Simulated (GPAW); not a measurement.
# BN (Qingsongite): what the settings do to the optical spectrum

How far do the settings move the optical read-outs of BN (Qingsongite)?

Calculated with GPAW 26.7.0; DFT, PBE, plane-wave PAW (GPAW data sets), scalar-relativistic, RPA, optical limit.

**1. Starting point**

It takes space group F-43m (No. 216, cubic). The conventional cell has a = 3.615 Å, b = 3.615 Å, c = 3.615 Å, α = 90.00°, β = 90.00°, γ = 90.00°. Nearest to N lie 4 B at 1.57 Å. B has 4 N at 1.57 Å nearest. Farther neighbours and most contacts between anions are not listed.

Coordinates:

```xyz
2
Lattice="0.0000 1.8075 1.8075 1.8075 0.0000 1.8075 1.8075 1.8075 0.0000" Properties=species:S:1:pos:R:3 pbc="T T T"
N     2.7113    2.7113    2.7113
B     0.0000    0.0000    0.0000
```

**2. Bands for the response**

At the fixed density, many empty bands are solved on the mesh of the response, since the spectrum sums over them.

This step: DFT, PBE, plane-wave PAW (GPAW data sets), scalar-relativistic, bands at fixed density (GPAW 26.7.0).

nscf.py reads:

```python
from ase.dft.bandgap import bandgap
from gpaw import GPAW, FermiDirac

calc = GPAW('gs.gpw').fixed_density(kpts={'size': (19, 19, 19), 'gamma': True}, nbands=20, convergence={'bands': 14},
                                    occupations=FermiDirac(0.001), txt='nscf.txt')
print('gap (eV)', bandgap(calc, output=None)[0])
print('direct gap (eV)', bandgap(calc, direct=True, output=None)[0])
print('top band over the Fermi level (eV)', min(calc.get_eigenvalues(kpt=k)[13] for k in range(len(calc.get_ibz_k_points()))) - calc.get_fermi_level())
calc.write('full.gpw', mode='all')
```

Started as:

```
> OMP_NUM_THREADS=1 python nscf.py
```

Numbers of over 12 decimals in the logs are rounded to 6 here.

The log of the run:

```text
Diagonalizing LCAO Hamiltonian
Converting LCAO to pw mode
convergence criteria:
- Maximum integral of absolute [eigenst]ate change: 4e-08 eV^2 / valence electron
maximum number of iterations: 150

SCF iterations
|iter     |      energy | eigst |  dens |
|iter:   1||             | +2.94 |       |
|iter:   2||             | +1.25 |       |
|iter:   3||             | -1.08 |       |
|iter:   4||             | -2.87 |       |
|iter:   5||             | -5.01 |       |
|iter:   6||             | -6.64 |       |
|iter:   7||             | -7.89c|       |
SCF steps: 7
  __  _  _
 | _ |_)|_||  |
 |__||  | ||/\| - 26.7.0

Versions:
  Python: 3.12.14
  ASE:    3.29.0
  Numpy:  2.5.5
  Scipy:  1.18.1
  Libxc:  7.0.0

Input parameters:
  mode=PW(ecut=550.0),
  convergence={'bands': 14},
  gpts=array([14, 14, 14]),
  kpts=MonkhorstPack(size=(19, 19, 19), gamma=True),
  maxiter=150,
  nbands=20,
  occupations=Occupations(name='fermi-dirac', width=0.001, fixmagmom=False),
  parallel={},
  xc=XC(name='PBE')

--- standard output ---
gap (eV) 4.450335
direct gap (eV) 8.799241
top band over the Fermi level (eV) 26.141739
```

Run time: 22 s. Hardware: 1 thread of Arm Neoverse V1, shared host; peak memory 0.17 GiB.

This step gave:

* gap on the k-mesh: 4.450 eV
* direct gap on the mesh: 8.799 eV

**3. Dielectric function, RPA**

Local fields let the induced charge screen the field inside the cell, which as a rule lowers ε, most along directions where the density is uneven.

This step: DFT, PBE, plane-wave PAW (GPAW data sets), scalar-relativistic, RPA, optical limit (GPAW 26.7.0).

df.py reads:

```python
from gpaw.response.df import DielectricFunction

df = DielectricFunction('full.gpw', frequencies={'type': 'nonlinear', 'domega0': 0.03, 'omega2': 8},
                        ecut=70,
                        eta=0.12,
                        nbands=14,
                        txt='df.txt')
for direction in ['x']:
    df.get_dielectric_function(xc='RPA', direction=direction, filename=f'df_{direction}.csv')
```

Started as:

```
> OMP_NUM_THREADS=1 python df.py
```

The log of the run:

```text
Using integrator: PointIntegrator
NonLinearFrequencyDescriptor(from 0.000 to 64.253 eV, 496 points)
Nonperiodic BCs:  [False False False]
Using integrator: PointIntegrator
NonLinearFrequencyDescriptor(from 0.000 to 64.253 eV, 496 points)
Nonperiodic BCs:  [False False False]

Calculating chi0 body with:
    Ground state adapter containing:
    Number of spins: 1
    Number of kpoints: 6859
    Number of irreducible kpoints: 220
    Number of completely occupied states: 4
    Number of partially occupied states: 4

    Linear response parametrization:
    q_c: [0.0, 0.0, 0.0]
[...]
Calculating chi0 optical extensions with:
    Ground state adapter containing:
    Number of spins: 1
    Number of kpoints: 6859
    Number of irreducible kpoints: 220
    Number of completely occupied states: 4
    Number of partially occupied states: 4

    Linear response parametrization:
    Number of frequency points: 496
    Planewave cutoff: 70.0
    Number of bands: 14
    Number of planewaves: 15
    Broadening (eta): 0.12
Integrating chi0 head and wings.

Symmetries of q_c:
    Direct symmetries (Uq -> q): 24
    Indirect symmetries (TUq -> q): 24
In total 48 allowed symmetries.

220 groups of equivalent kpoints. 96.792535% reduction.

Integral kind: spectral function wings
```

It took 4.2 s on 1 thread; peak memory 0.2 GiB.

Read-outs, printed or worked out from the files:

| Item | Value |
| --- | --- |
| electronic dielectric constant ε∞, mean over x, y and z (by symmetry where fewer were run) | 4.517 |
| main peak of Im epsilon, first axis | 12.17 eV |

Values under the direct gap are tails of Lorentzian lines. Table of Im ε, E ∥ x by photon energy; read off at these points:

```csv
photon energy (eV),"Im ε, E ∥ x"
0.00,0
0.50,0.00269
1.00,0.00545
1.50,0.00833
2.00,0.0114
2.50,0.0148
3.00,0.0185
3.50,0.0228
4.00,0.0278
4.50,0.0337
5.00,0.0411
5.50,0.0503
6.00,0.0623
6.50,0.0788
7.00,0.103
7.50,0.140
8.00,0.210
8.50,0.404
9.00,1.87
9.50,4.25
10.00,7.34
10.50,7.31
11.00,9.56
11.50,11.1
12.00,14.1
12.18,14.6
12.50,11.0
13.00,8.86
13.50,6.28
13.77,7.32
```

The Im ε, E ∥ x has its highest peak at 12.2 eV. 

**4. Scissors of 0.25 eV**

The gap is opened by hand; the transitions move up and the static response falls.

df.py, as its differences from that of step 3:

```diff
@@ -6,2 +6,3 @@
                         nbands=14,
+                        eshift=0.25,
                         txt='df.txt')
```

Started as:

```
> OMP_NUM_THREADS=1 python df.py
```

The log of the run:

```text
Using integrator: PointIntegrator
NonLinearFrequencyDescriptor(from 0.000 to 64.253 eV, 496 points)
Nonperiodic BCs:  [False False False]
Using integrator: PointIntegrator
NonLinearFrequencyDescriptor(from 0.000 to 64.253 eV, 496 points)
Nonperiodic BCs:  [False False False]

Calculating chi0 body with:
    Ground state adapter containing:
    Number of spins: 1
    Number of kpoints: 6859
    Number of irreducible kpoints: 220
    Number of completely occupied states: 4
    Number of partially occupied states: 4

    Linear response parametrization:
    q_c: [0.0, 0.0, 0.0]
[...]
Calculating chi0 optical extensions with:
    Ground state adapter containing:
    Number of spins: 1
    Number of kpoints: 6859
    Number of irreducible kpoints: 220
    Number of completely occupied states: 4
    Number of partially occupied states: 4

    Linear response parametrization:
    Number of frequency points: 496
    Planewave cutoff: 70.0
    Number of bands: 14
    Number of planewaves: 15
    Broadening (eta): 0.12
Integrating chi0 head and wings.

Symmetries of q_c:
    Direct symmetries (Uq -> q): 24
    Indirect symmetries (TUq -> q): 24
In total 48 allowed symmetries.

220 groups of equivalent kpoints. 96.792535% reduction.

Integral kind: spectral function wings
```

Wall time 4.3 s (1 thread); peak memory 0.2 GiB.

This step gave:

- electronic dielectric constant ε∞, mean over x, y and z (by symmetry where fewer were run): 4.452
- main peak of Im epsilon, first axis: 12.41 eV

The runs together. The Im ε by photon energy; read off at these points:

```csv
photon energy (eV),base run,scissors of 0.25 eV
0.00,0,0
0.50,0.00269,0.00253
1.00,0.00545,0.00511
1.50,0.00833,0.00781
2.00,0.0114,0.0107
2.50,0.0148,0.0138
3.00,0.0185,0.0173
3.50,0.0228,0.0212
4.00,0.0278,0.0258
4.50,0.0337,0.0311
5.00,0.0411,0.0377
5.50,0.0503,0.0458
6.00,0.0623,0.0563
6.50,0.0788,0.0703
7.00,0.103,0.0899
7.50,0.140,0.119
8.00,0.210,0.169
8.50,0.404,0.276
9.00,1.87,0.831
9.50,4.25,2.72
10.00,7.34,5.71
10.50,7.31,7.23
11.00,9.56,8.28
11.50,11.1,10.3
12.00,14.1,13.9
12.18,14.6,14.2
12.42,11.9,14.6
12.50,11.0,14.1
13.00,8.86,10.3
13.50,6.28,6.09
13.77,7.32,6.35
```

ε∞ goes from 4.52 to 4.45 and the main peak goes from 12.2 to 12.4 eV, at about the same cost with the bands' step included (this step alone took 4.3 s, against 4.2 s).

**5. Scissors of 0.5 eV**

df.py, as its differences from that of step 4:

```diff
@@ -6,3 +6,3 @@
                         nbands=14,
-                        eshift=0.25,
+                        eshift=0.5,
                         txt='df.txt')
```

Started as:

```
> OMP_NUM_THREADS=1 python df.py
```

The log of the run:

```text
Using integrator: PointIntegrator
NonLinearFrequencyDescriptor(from 0.000 to 64.253 eV, 496 points)
Nonperiodic BCs:  [False False False]
Using integrator: PointIntegrator
NonLinearFrequencyDescriptor(from 0.000 to 64.253 eV, 496 points)
Nonperiodic BCs:  [False False False]

Calculating chi0 body with:
    Ground state adapter containing:
    Number of spins: 1
    Number of kpoints: 6859
    Number of irreducible kpoints: 220
    Number of completely occupied states: 4
    Number of partially occupied states: 4

    Linear response parametrization:
    q_c: [0.0, 0.0, 0.0]
[...]
Calculating chi0 optical extensions with:
    Ground state adapter containing:
    Number of spins: 1
    Number of kpoints: 6859
    Number of irreducible kpoints: 220
    Number of completely occupied states: 4
    Number of partially occupied states: 4

    Linear response parametrization:
    Number of frequency points: 496
    Planewave cutoff: 70.0
    Number of bands: 14
    Number of planewaves: 15
    Broadening (eta): 0.12
Integrating chi0 head and wings.

Symmetries of q_c:
    Direct symmetries (Uq -> q): 24
    Indirect symmetries (TUq -> q): 24
In total 48 allowed symmetries.

220 groups of equivalent kpoints. 96.792535% reduction.

Integral kind: spectral function wings
```

Elapsed: 4.3 s, on 1 thread; peak memory 0.2 GiB.

Numbers from this step:

- electronic dielectric constant ε∞, mean over x, y and z (by symmetry where fewer were run): 4.388
- main peak of Im epsilon, first axis: 12.66 eV

The runs together. Im ε against photon energy; read off at these points:

```
photon energy (eV)  base run  scissors of 0.5 eV
              0.00         0                   0
              0.50   0.00269             0.00238
              1.00   0.00545             0.00480
              1.50   0.00833             0.00733
              2.00    0.0114              0.0100
              2.50    0.0148              0.0129
              3.00    0.0185              0.0161
              3.50    0.0228              0.0198
              4.00    0.0278              0.0239
              4.50    0.0337              0.0288
              5.00    0.0411              0.0347
              5.50    0.0503              0.0419
              6.00    0.0623              0.0511
              6.50    0.0788              0.0631
              7.00     0.103              0.0795
              7.50     0.140               0.103
              8.00     0.210               0.141
              8.50     0.404               0.211
              9.00      1.87               0.405
              9.50      4.25                1.88
             10.00      7.34                4.26
             10.50      7.31                7.34
             11.00      9.56                7.31
             11.50      11.1                9.53
             12.00      14.1                11.2
             12.18      14.6                13.4
             12.50      11.0                14.0
             12.67      10.5                14.6
             13.00      8.86                11.0
             13.50      6.28                8.80
             13.77      7.32                6.03
```

ε∞ goes from 4.52 to 4.39 and the main peak goes from 12.2 to 12.7 eV, at about the same cost with the bands' step included (this step alone took 4.3 s, against 4.2 s).

**6. Scissors of 0.75 eV**

df.py, as its differences from that of step 5:

```diff
@@ -6,3 +6,3 @@
                         nbands=14,
-                        eshift=0.5,
+                        eshift=0.75,
                         txt='df.txt')
```

Started as:

```
> OMP_NUM_THREADS=1 python df.py
```

The log of the run:

```text
Using integrator: PointIntegrator
NonLinearFrequencyDescriptor(from 0.000 to 64.253 eV, 496 points)
Nonperiodic BCs:  [False False False]
Using integrator: PointIntegrator
NonLinearFrequencyDescriptor(from 0.000 to 64.253 eV, 496 points)
Nonperiodic BCs:  [False False False]

Calculating chi0 body with:
    Ground state adapter containing:
    Number of spins: 1
    Number of kpoints: 6859
    Number of irreducible kpoints: 220
    Number of completely occupied states: 4
    Number of partially occupied states: 4

    Linear response parametrization:
    q_c: [0.0, 0.0, 0.0]
[...]
Calculating chi0 optical extensions with:
    Ground state adapter containing:
    Number of spins: 1
    Number of kpoints: 6859
    Number of irreducible kpoints: 220
    Number of completely occupied states: 4
    Number of partially occupied states: 4

    Linear response parametrization:
    Number of frequency points: 496
    Planewave cutoff: 70.0
    Number of bands: 14
    Number of planewaves: 15
    Broadening (eta): 0.12
Integrating chi0 head and wings.

Symmetries of q_c:
    Direct symmetries (Uq -> q): 24
    Indirect symmetries (TUq -> q): 24
In total 48 allowed symmetries.

220 groups of equivalent kpoints. 96.792535% reduction.

Integral kind: spectral function wings
```

It took 4.3 s on 1 thread; peak memory 0.2 GiB.

Read-outs, printed or worked out from the files:

- electronic dielectric constant ε∞, mean over x, y and z (by symmetry where fewer were run): 4.327
- main peak of Im epsilon, first axis: 12.91 eV

The runs together. The Im ε by photon energy; read off at these points:

```
photon energy (eV)  base run  scissors of 0.75 eV
              0.00         0                    0
              0.50   0.00269              0.00224
              1.00   0.00545              0.00452
              1.50   0.00833              0.00690
              2.00    0.0114              0.00941
              2.50    0.0148               0.0121
              3.00    0.0185               0.0151
              3.50    0.0228               0.0185
              4.00    0.0278               0.0223
              4.50    0.0337               0.0267
              5.00    0.0411               0.0321
              5.50    0.0503               0.0385
              6.00    0.0623               0.0466
              6.50    0.0788               0.0570
              7.00     0.103               0.0709
              7.50     0.140               0.0905
              8.00     0.210                0.120
              8.50     0.404                0.170
              9.00      1.87                0.277
              9.50      4.25                0.835
             10.00      7.34                 2.74
             10.50      7.31                 5.72
             11.00      9.56                 7.23
             11.50      11.1                 8.28
             12.00      14.1                 10.3
             12.18      14.6                 10.6
             12.50      11.0                 14.0
             12.92      9.60                 14.6
             13.00      8.86                 14.1
             13.50      6.28                 10.3
             13.77      7.32                 8.52
```

ε∞ goes from 4.52 to 4.33 and the main peak goes from 12.2 to 12.9 eV, at about the same cost with the bands' step included (this step alone took 4.3 s, against 4.2 s).

(Part 1 of 2 ends here.)

[Machine, clock and banner lines and Python warnings are left out of the logs.]

[Logs are printed without paths, hosts, clocks, repeated set-up lines and the standing remarks that a program may print on its own settings, such as how far it seeks lower states.]

[Hosts, paths, dates, database ids (printed as entryN), source tags and the programs' standing remarks are cut or masked in the printed files.]
